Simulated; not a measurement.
## Charge state +1 of Br_i (4-fold void) in CsBr (Pm-3m)

Wanted: the geometry of Br_i (4-fold void) at charge +1 in CsBr (Pm-3m), and the states that it brings. We take a cell of 54 host atoms with 1 Br put in.

Calculated with an electronic-structure code; plane-wave PAW DFT, PBEsol; relaxation and single points of a defect supercell at fixed charge in a uniform background.

## Step 1: The structure

The cell holds 55 atoms: 27 Cs and 28 Br. Cell: a = 12.728 Å, b = 12.728 Å, c = 12.728 Å, α = 90.0°, β = 90.0°, γ = 90.0°. It derives from CsBr (space group Pm-3m). Nearest the centre at fractional (0.667, 0.167, 0.750): Br55 at 0.00 Å, Cs47 at 2.37 Å, Br42 at 2.37 Å, Br24 at 2.37 Å, Cs41 at 2.37 Å, Cs43 at 3.82 Å, Br40 at 3.82 Å, Cs37 at 3.82 Å. The cell carries charge +1.

Screening for the image-charge correction: ε∞ = 2.98, ε0 = 12.13, from a response run on this crystal (DFPT, PBEsol) at that run's own cell.

The cell's shortest repeat is 12.7 Å.

## Step 2: Geometry, PBEsol

Random displacements of about 0.05 Å break the site symmetry at the start, so that the relaxation can reach a distorted minimum if there is one. Forces are taken at one point at (¼, ¼, ¼). The cell holds 1 electron fewer than the neutral one, with a uniform background that keeps it neutral on the whole.

Input file qp1.relax/input.yaml:

```yaml
crystal:
  lattice:
    - [12.72793179, 0.0, 0.0]
    - [0.0, 12.72793179, 0.0]
    - [0.0, 0.0, 12.72793179]
  atoms:
    - { symbol: Cs, position: [0.0, 0.0, 0.0] }
    - { symbol: Br, position: [0.16666667, 0.16666667, 0.16666667] }
    - { symbol: Cs, position: [0.0, 0.0, 0.33333333] }
    - { symbol: Br, position: [0.16666667, 0.16666667, 0.5] }
    - { symbol: Cs, position: [0.0, 0.0, 0.66666667] }
    - { symbol: Br, position: [0.16666667, 0.16666667, 0.83333333] }
    - { symbol: Cs, position: [0.0, 0.33333333, 0.0] }
    - { symbol: Br, position: [0.16666667, 0.5, 0.16666667] }
    - { symbol: Cs, position: [0.0, 0.33333333, 0.33333333] }
    - { symbol: Br, position: [0.16666667, 0.5, 0.5] }
    - { symbol: Cs, position: [0.0, 0.33333333, 0.66666667] }
    - { symbol: Br, position: [0.16666667, 0.5, 0.83333333] }
    - { symbol: Cs, position: [0.0, 0.66666667, 0.0] }
    - { symbol: Br, position: [0.16666667, 0.83333333, 0.16666667] }
    - { symbol: Cs, position: [0.0, 0.66666667, 0.33333333] }
    - { symbol: Br, position: [0.16666667, 0.83333333, 0.5] }
    - { symbol: Cs, position: [0.0, 0.66666667, 0.66666667] }
    - { symbol: Br, position: [0.16666667, 0.83333333, 0.83333333] }
    - { symbol: Cs, position: [0.33333333, 0.0, 0.0] }
    - { symbol: Br, position: [0.5, 0.16666667, 0.16666667] }
    - { symbol: Cs, position: [0.33333333, 0.0, 0.33333333] }
    - { symbol: Br, position: [0.5, 0.16666667, 0.5] }
    - { symbol: Cs, position: [0.33333333, 0.0, 0.66666667] }
    - { symbol: Br, position: [0.5, 0.16666667, 0.83333333] }
    - { symbol: Cs, position: [0.33333333, 0.33333333, 0.0] }
    - { symbol: Br, position: [0.5, 0.5, 0.16666667] }
    - { symbol: Cs, position: [0.33333333, 0.33333333, 0.33333333] }
    - { symbol: Br, position: [0.5, 0.5, 0.5] }
    - { symbol: Cs, position: [0.33333333, 0.33333333, 0.66666667] }
    - { symbol: Br, position: [0.5, 0.5, 0.83333333] }
    - { symbol: Cs, position: [0.33333333, 0.66666667, 0.0] }
    - { symbol: Br, position: [0.5, 0.83333333, 0.16666667] }
    - { symbol: Cs, position: [0.33333333, 0.66666667, 0.33333333] }
    - { symbol: Br, position: [0.5, 0.83333333, 0.5] }
    - { symbol: Cs, position: [0.33333333, 0.66666667, 0.66666667] }
    - { symbol: Br, position: [0.5, 0.83333333, 0.83333333] }
    - { symbol: Cs, position: [0.66666667, 0.0, 0.0] }
    - { symbol: Br, position: [0.83333333, 0.16666667, 0.16666667] }
    - { symbol: Cs, position: [0.66666667, 0.0, 0.33333333] }
    - { symbol: Br, position: [0.83333333, 0.16666667, 0.5] }
    - { symbol: Cs, position: [0.66666667, 0.0, 0.66666667] }
    - { symbol: Br, position: [0.83333333, 0.16666667, 0.83333333] }
    - { symbol: Cs, position: [0.66666667, 0.33333333, 0.0] }
    - { symbol: Br, position: [0.83333333, 0.5, 0.16666667] }
    - { symbol: Cs, position: [0.66666667, 0.33333333, 0.33333333] }
    - { symbol: Br, position: [0.83333333, 0.5, 0.5] }
    - { symbol: Cs, position: [0.66666667, 0.33333333, 0.66666667] }
    - { symbol: Br, position: [0.83333333, 0.5, 0.83333333] }
    - { symbol: Cs, position: [0.66666667, 0.66666667, 0.0] }
    - { symbol: Br, position: [0.83333333, 0.83333333, 0.16666667] }
    - { symbol: Cs, position: [0.66666667, 0.66666667, 0.33333333] }
    - { symbol: Br, position: [0.83333333, 0.83333333, 0.5] }
    - { symbol: Cs, position: [0.66666667, 0.66666667, 0.66666667] }
    - { symbol: Br, position: [0.83333333, 0.83333333, 0.83333333] }
    - { symbol: Br, position: [0.666667, 0.166667, 0.75] }
  host:
    repeats: [3, 3, 3]
    atoms:
      - { symbol: Cs, position: [0.0, 0.0, 0.0] }
      - { symbol: Br, position: [0.5, 0.5, 0.5] }
total_charge: 1
basis:
  ecutwfc: 420
  xc_grid: 2
hamiltonian:
  xc: pbesol
  pseudopotentials: { kind: paw, paw: { folder: soft_1 }, xc_functional: pbe }
kpoints:
  mp_grid: { grid: [1, 1, 1], shift: [0.25, 0.25, 0.25] }
scf:
  occupations: { method: fixed }
  max_iter: 100
output:
  forces: true
  charged_corrections:
    epsilon: 2.98
    static_epsilon: 12.13
    defect_position: [0.666667, 0.166667, 0.75]
relax:
  f_tol: 0.02
  max_steps: 80
  random_displacement: { amplitude: 0.05, seed: 609 }
checkpoint:
  write: "../qp1.relax.run"
  compress: false
  write_wavefunctions: true
  write_every: 100000
```

Command:

```sh
> dft run input.yaml --threads 8 --pin off --max-ram 15073MiB --backend cpu --events-out ev --progress --plain --runs-dir out
```

Numbers of over 12 decimals in the logs are rounded to 6 here.

What it wrote:

```text
[... repeated set-up lines and file paths are left out, and long positions are rounded to six places ...]
Engine: dft, aarch64-unknown-linux-gnu
Pseudopotentials: kind: paw
Pseudopotential: Cs, paw, valence charge 9, recommended cutoff 420 eV (normal), soft_1/Cs.paw
Pseudopotential: Br, paw, valence charge 7, recommended cutoff 420 eV (normal), soft_1/Br.paw
Functional definition: PBEsol
  exchange = pbesol_x
  correlation = pbesol_c
Crystal: 55 atoms, lattice volume = 2061.928 Å³
Basis set: ecut = 420 eV, 40339 PW (Γ), exchange–correlation on 180×180×180 points (8 copies of the dense FFT grid, shifted against one another)
Bands: 274, of which v1, the nominal top of the filled ones, is band 219 counted from 1 (218 counted from 0)
Symmetry: 1 space group operations
k-points: 1
Non-local potential: Cs, projectors of the file, l = 0: 3, l = 1: 2, l = 2: 2, l = 3: 2
Non-local potential: Br, projectors of the file, l = 0: 2, l = 1: 2, l = 2: 2
PAW form: soft (Blöchl's): semilocal exchange-correlation on the pseudo side does not see the compensation charge
PAW frozen core: Cs, regenerated for the run's functional, and the local potential with it (the file was generated under x = pbe(κ = 0.804, μ = 0.219515), c = pbe(β = 0.066725))
PAW frozen core: Br, regenerated for the run's functional, and the local potential with it (the file was generated under x = pbe(κ = 0.804, μ = 0.219515), c = pbe(β = 0.066725))
PAW one-centre angular grid: Cs, 194 points (default); XC on 64 Gauss nodes
PAW one-centre angular grid: Br, 110 points (default); XC on 64 Gauss nodes
Initial density: superposition of atomic densities (chi_scale 0.1, normalization cell, long waves kept (reshape's long-wave potential 0.21 eV rms))
Initial wavefunctions: pseudopotential atomic-orbital guess
Functional: x = pbesol(κ = 0.804, μ = 0.123457), c = pbesol(β = 0.046)
SCF iter   1: F=—  HF=-227552.662882 eV  |F-HF|=—  |Δ(HF+E_count)|=         —  Δρ=3.14e-2  dr2=5.58e1  ethr=3.10e-3  ⟨swp⟩=8.0  Hψ=920  notcnv=0  defer=53
preconditioner: auto → Resta (q_TF=auto, 2.107 Å⁻¹)  ε∞=3.2  [insulator: Δε(μ)=1.130 eV  Ē_g=10.868 eV  n_scr=340 (ndim 8)  ℏωp=16.0 eV  f_vac=0.001  ε∞_Penn≈3.2]
SCF iter   2: F=—  HF=-227535.694977 eV  |F-HF|=—  |Δ(HF+E_count)|=    1.70e1  Δρ=1.10e-2  dr2=6.39e0  ethr=3.10e-3  ⟨swp⟩=4.0  Hψ=578  notcnv=0  defer=53
SCF iter   3: F=—  HF=-227533.239425 eV  |F-HF|=—  |Δ(HF+E_count)|=    2.46e0  Δρ=3.66e-3  dr2=6.05e-1  ethr=1.46e-3  ⟨swp⟩=4.0  Hψ=790  notcnv=0  defer=53
SCF iter   4: F=—  HF=-227533.097196 eV  |F-HF|=—  |Δ(HF+E_count)|=   1.42e-1  Δρ=1.48e-3  dr2=9.52e-2  ethr=1.38e-4  ⟨swp⟩=12.0  Hψ=508  notcnv=0  defer=53
SCF iter   5: F=—  HF=-227533.094438 eV  |F-HF|=—  |Δ(HF+E_count)|=   2.76e-3  Δρ=8.29e-4  dr2=3.02e-2  ethr=2.17e-5  ⟨swp⟩=5.0  Hψ=490  notcnv=0  defer=53
SCF iter   6: F=—  HF=-227533.091360 eV  |F-HF|=—  |Δ(HF+E_count)|=   3.08e-3  Δρ=2.14e-4  dr2=1.21e-3  ethr=6.89e-6  ⟨swp⟩=7.0  Hψ=424  notcnv=0  defer=54
SCF iter   7: F=—  HF=-227533.091475 eV  |F-HF|=—  |Δ(HF+E_count)|=   1.15e-4  Δρ=5.27e-5  dr2=8.67e-5  ethr=2.76e-7  ⟨swp⟩=2.0  Hψ=468  notcnv=0  defer=53
SCF iter   8: F=-227533.091545 eV  HF=-227533.091543 eV  |F-HF|=1.63e-6  |Δ(HF+E_count)|=   6.87e-5  Δρ=1.64e-5  dr2=8.45e-6  ethr=2.28e-9  ⟨swp⟩=5.0  Hψ=1098  notcnv=0
SCF 1 converged in 8 iterations: F = -227533.091545 eV  dr2 = 8.45e-6
  greatest PAW one-centre occupation: 0.964 electrons in one spin orbital (limit 2), on the Br atom at site 54 (counted from 0), in its partial waves of l = 0
relax step   1: F+E_penalty+E_count = -227533.09154489 eV  Δ(F+E_penalty+E_count) = +0.000e0 eV  max|allowed force component| = 1.020e1 eV/Å  Δτ_max = 0.0000 Å  (8 SCF iters, dr2 threshold 1.00e-5 eV, accepted)
[... the SCF cycles and remarks between the steps are left out from here to the last step ...]
relax step   2: F+E_penalty+E_count = -227537.30215993 eV  Δ(F+E_penalty+E_count) = -4.211e0 eV  max|allowed force component| = 4.467e0 eV/Å  Δτ_max = 0.1950 Å  (5 SCF iters, dr2 threshold 1.00e-4 eV, accepted)
relax step   3: F+E_penalty+E_count = -227539.76346663 eV  Δ(F+E_penalty+E_count) = -2.461e0 eV  max|allowed force component| = 2.935e0 eV/Å  Δτ_max = 0.1947 Å  (5 SCF iters, dr2 threshold 1.00e-4 eV, accepted)
relax step   4: F+E_penalty+E_count = -227540.77217794 eV  Δ(F+E_penalty+E_count) = -1.009e0 eV  max|allowed force component| = 1.678e0 eV/Å  Δτ_max = 0.1949 Å  (5 SCF iters, dr2 threshold 1.00e-4 eV, accepted)
relax step   5: F+E_penalty+E_count = -227541.24043595 eV  Δ(F+E_penalty+E_count) = -4.683e-1 eV  max|allowed force component| = 5.897e-1 eV/Å  Δτ_max = 0.1949 Å  (5 SCF iters, dr2 threshold 1.00e-4 eV, accepted)
relax step   6: F+E_penalty+E_count = -227541.49075740 eV  Δ(F+E_penalty+E_count) = -2.503e-1 eV  max|allowed force component| = 1.492e-1 eV/Å  Δτ_max = 0.2000 Å  (5 SCF iters, dr2 threshold 4.29e-5 eV, accepted)
relax step   7: F+E_penalty+E_count = -227541.50054442 eV  Δ(F+E_penalty+E_count) = -9.787e-3 eV  max|allowed force component| = 1.750e-1 eV/Å  Δτ_max = 0.1361 Å  (7 SCF iters, dr2 threshold 1.42e-6 eV, accepted)
relax step   8: F+E_penalty+E_count = -227541.51703193 eV  Δ(F+E_penalty+E_count) = -1.649e-2 eV  max|allowed force component| = 8.615e-2 eV/Å  Δτ_max = 0.1299 Å  (6 SCF iters, dr2 threshold 1.96e-6 eV, accepted)
relax step   9: F+E_penalty+E_count = -227541.53546316 eV  Δ(F+E_penalty+E_count) = -1.843e-2 eV  max|allowed force component| = 4.140e-2 eV/Å  Δτ_max = 0.1686 Å  (7 SCF iters, dr2 threshold 1.80e-6 eV, accepted)
relax step  10: F+E_penalty+E_count = -227541.54665628 eV  Δ(F+E_penalty+E_count) = -1.119e-2 eV  max|allowed force component| = 1.650e-1 eV/Å  Δτ_max = 0.1990 Å  (8 SCF iters, accepted)
relax step  11: F+E_penalty+E_count = -227541.56336508 eV  Δ(F+E_penalty+E_count) = -1.671e-2 eV  max|allowed force component| = 6.219e-2 eV/Å  Δτ_max = 0.1276 Å  (5 SCF iters, dr2 threshold 6.29e-6 eV, accepted)
relax step  12: F+E_penalty+E_count = -227541.56534814 eV  Δ(F+E_penalty+E_count) = -1.983e-3 eV  max|allowed force component| = 1.028e-2 eV/Å  Δτ_max = 0.0538 Å  (6 SCF iters, dr2 threshold 5.49e-7 eV, accepted)
relax step  13: F+E_penalty+E_count = -227541.56534828 eV  Δ(F+E_penalty+E_count) = -1.408e-7 eV  max|allowed force component| = 9.894e-3 eV/Å  Δτ_max = 0.0000 Å  (2 SCF iters, accepted)
SCF iter   1: F=—  HF=-227541.573916 eV  |F-HF|=—  |Δ(HF+E_count)|=         —  Δρ=9.24e-4  dr2=3.35e-2  ethr=8.11e-5  ⟨swp⟩=5.0  Hψ=615  notcnv=0  defer=53
SCF iter   2: F=—  HF=-227541.566879 eV  |F-HF|=—  |Δ(HF+E_count)|=   7.04e-3  Δρ=5.03e-4  dr2=2.70e-3  ethr=7.66e-6  ⟨swp⟩=3.0  Hψ=488  notcnv=0  defer=53
SCF iter   3: F=—  HF=-227541.566229 eV  |F-HF|=—  |Δ(HF+E_count)|=   6.50e-4  Δρ=2.27e-4  dr2=6.78e-4  ethr=6.16e-7  ⟨swp⟩=2.0  Hψ=416  notcnv=0  defer=52
SCF iter   4: F=—  HF=-227541.566066 eV  |F-HF|=—  |Δ(HF+E_count)|=   1.63e-4  Δρ=2.20e-5  dr2=9.84e-6  ethr=1.55e-7  ⟨swp⟩=2.0  Hψ=381  notcnv=0  defer=51
SCF iter   5: F=—  HF=-227541.565570 eV  |F-HF|=—  |Δ(HF+E_count)|=   4.95e-4  Δρ=5.77e-6  dr2=9.67e-7  ethr=2.25e-9  ⟨swp⟩=2.0  Hψ=399  notcnv=0  defer=51
SCF iter   6: F=—  HF=-227541.565571 eV  |F-HF|=—  |Δ(HF+E_count)|=   3.81e-7  Δρ=2.24e-6  dr2=2.07e-7  ethr=2.28e-11  ⟨swp⟩=5.0  Hψ=911  notcnv=0
SCF iter   7: F=-227541.565571 eV  HF=-227541.565571 eV  |F-HF|=6.40e-10  |Δ(HF+E_count)|=   3.18e-8  Δρ=4.42e-7  dr2=6.92e-9  ethr=2.28e-11  ⟨swp⟩=4.0  Hψ=874  notcnv=0
SCF 14 converged in 7 iterations: F = -227541.565571 eV  dr2 = 6.92e-9
relax step  14: F+E_penalty+E_count = -227541.56557064 eV  Δ(F+E_penalty+E_count) = -2.224e-4 eV  max|allowed force component| = 1.384e-2 eV/Å  Δτ_max = 0.0448 Å  (7 SCF iters, accepted)
NSCF: frozen V_eff on 1 k-points
the band table was solved once a step of the walk had ended and its energy, with any forces and stress, was formed, with the checks that follow a solve (1383 applications of the Hamiltonian). They found nothing against the state; [...]
SCF converged after 7 iterations
Free energy (F): -227541.565571 eV
Harris-Foulkes:  -227541.565571 eV  (|F-HF|=6.40e-10)
Internal energy: -227541.565571 eV  (E = F + TS)
E sigma→0 (E₀):  -227541.565571 eV
Fermi energy:    3.363274 eV
--- Per-component energies (eV) ---
  E_band       = -1428.380201
  E_kinetic    = 7603.351267
  E_local      = -10331.877615  (includes V_loc(G=0)·N_el)
  E_nonlocal   = 2095.597697
  E_hartree    = 3188.010260
  E_xc         = -10289.248617
  E_vxc        = -6797.462633  (∫ρ·V_xc dr)
  E_paw        = -197915.706863  (= ΣΔE_a)
  E_vpaw       = -374.009137  (= ΣTr[D̂ρ^β])
  E_aug_tail   = -0.000128  (compensation charges beyond the density's cutoff)
  E_ewald      = -21898.167584
  E_core_change = 6.476013  (= ΣΔE_core)
  E_smearing   = -0.000000  (= −TS)
  E_closure    = 0.000000  (closes the sum)
  E_deformation_potential = 11.921044  (in the stress; not in F)
  Σ components = -227541.565571   (vs F -227541.565571, Δ=0.00e0)
--- Forces (eV/Å), atoms counted from 1 ---
  atom   1  Cs     0.00040942    -0.00018734     0.00036467
  atom   2  Br    -0.00040699     0.00002140    -0.00303750
  [... 19 atoms left out ...]
  atom  22  Br    -0.00059214     0.00001224     0.00143882
  [... 1 atom left out ...]
  atom  24  Br    -0.00968594     0.00008953     0.00045229
  [... 12 atoms left out ...]
  atom  37  Cs    -0.00081890    -0.00034618     0.00047873
  [... 2 atoms left out ...]
  atom  40  Br     0.00118017     0.00001264     0.00332688
  atom  41  Cs    -0.00093557     0.00035281     0.00025833
  atom  42  Br     0.01017656    -0.00001160    -0.00024740
  atom  43  Cs    -0.00077690     0.00049103     0.00039098
  [... 3 atoms left out ...]
  atom  47  Cs    -0.00099919    -0.00035103     0.00030747
  atom  48  Br     0.00093914    -0.00296907    -0.00052142
  [... 6 atoms left out ...]
  atom  55  Br     0.01384352    -0.00000107    -0.00084419
  max |Σ_I F_I| component: 4.13e-6 eV/Å
--- Charged-cell corrections in eV (Makov–Payne, q = +1.000 e, ε = 12.130) ---
  F (periodic)     = -227541.565571  (uncorrected; the corrections below are reported, never added to it)
  E_corr1          = +0.132315  (monopole, q²α_M/2εL)
  F Makov-Payne    = -227541.433256  (F + E_corr1; no measured alignment; for a localised charge, not one spread in a band: unchecked)
  no potential alignment in this run, which stands beside a crystal: run the host's input off dft write-host-input, and read the two finished runs by dft place-levels (neither reads a slab, a wire or a sheet, whose cell leaves a vacuum)
--- Band table (eV) ---
  k-point 0: bands = ["-16.3183", "-16.2960", "-16.2960", "-16.2797", [... 266 left out ...] "10.2892", "10.2932", "10.3155", "10.3362"]
--- Relaxed structure (14 steps of the walk, 14 accepted, 0 SCFs on fresh bases) ---
  F+E_penalty+E_count = -227541.56557064 eV   max|allowed force component| = 1.384e-2 eV/Å
  atoms:
    - { symbol: Cs, position: [0.002873, -0.003845, 0.002388] }
    - { symbol: Br, position: [0.168923, 0.166519, 0.164580] }
    [... 19 atoms left out ...]
    - { symbol: Br, position: [0.502935, 0.166528, 0.504187] }
    [... 1 atom left out ...]
    - { symbol: Br, position: [0.405658, 0.166529, 0.831996] }
    [... 12 atoms left out ...]
    - { symbol: Cs, position: [0.675488, -0.016486, 0.015018] }
    [... 2 atoms left out ...]
    - { symbol: Br, position: [0.836904, 0.166530, 0.499378] }
    - { symbol: Cs, position: [0.675463, -0.016522, 0.648962] }
    - { symbol: Br, position: [0.826404, 0.166492, 0.831988] }
    - { symbol: Cs, position: [0.675464, 0.349522, 0.015015] }
    [... 3 atoms left out ...]
    - { symbol: Cs, position: [0.675478, 0.349569, 0.648971] }
    - { symbol: Br, position: [0.836925, 0.499130, 0.832031] }
    [... 6 atoms left out ...]
    - { symbol: Br, position: [0.599577, 0.166513, 0.831990] }
```

Run time: 2.9 min. Hardware: 8 threads of Arm Neoverse V2, shared host; peak memory 3.2 GiB.

Relaxation path:

```
step  energy less that of the first step (eV)  largest force component (eV/Å)
   1                                   0.0000                         10.2017
   2                                  -4.2106                          4.4668
   3                                  -6.6719                          2.9350
   4                                  -7.6806                          1.6784
   5                                  -8.1489                          0.5897
   6                                  -8.3992                          0.1492
   7                                  -8.4090                          0.1750
   8                                  -8.4255                          0.0862
   9                                  -8.4439                          0.0414
  10                                  -8.4551                          0.1650
  11                                  -8.4718                          0.0622
  12                                  -8.4738                          0.0103
  13                                  -8.4738                          0.0099
  14                                  -8.4740                          0.0138
```

The atoms that moved most (Å, from the sites as typed, ahead of the random displacement, the mean shift of all atoms taken out):

```
atom      dx      dy      dz  length
Br55  -0.853   0.000   1.041   1.346
Br24  -1.199   0.000  -0.019   1.200
Cs41   0.113  -0.208  -0.228   0.329
Cs47   0.114   0.208  -0.228   0.329
Cs29  -0.035   0.209  -0.228   0.311
Cs23  -0.035  -0.209  -0.228   0.311
Cs37   0.114  -0.208   0.189   0.303
Cs43   0.113   0.208   0.189   0.303
```

The largest force component ends at 0.0138 eV/Å, within the tolerance of 0.02 eV/Å. The energy fell by 8.47 eV, counted from the randomly displaced start.

Neighbours of Br55 at the end:

```
atom  distance (Å)
Br24         2.468
Br42         2.887
Cs43         3.433
Cs37         3.433
Cs41         3.433
Cs47         3.433
Br22         4.350
Br36         4.350
Br30         4.350
Br20         4.350
```

Among the atoms that came to bonding distance: Br24–Br6 2.88 Å (from 4.24).

[end of part 1 of 2]

[Logs are printed without paths, hosts, clocks, repeated set-up lines and the standing remarks that a program may print on its own settings, such as how far it seeks lower states.]

[Hosts, paths, dates, database ids (printed as entryN), source tags and the programs' standing remarks are cut or masked in the printed files.]

[A defect's name tells the site on which it was built; relaxed atoms can leave that site.]

[For some hosts the program warned that the k-mesh of the response run may be too coarse for force constants and the static dielectric constant; such warnings are not shown here.]
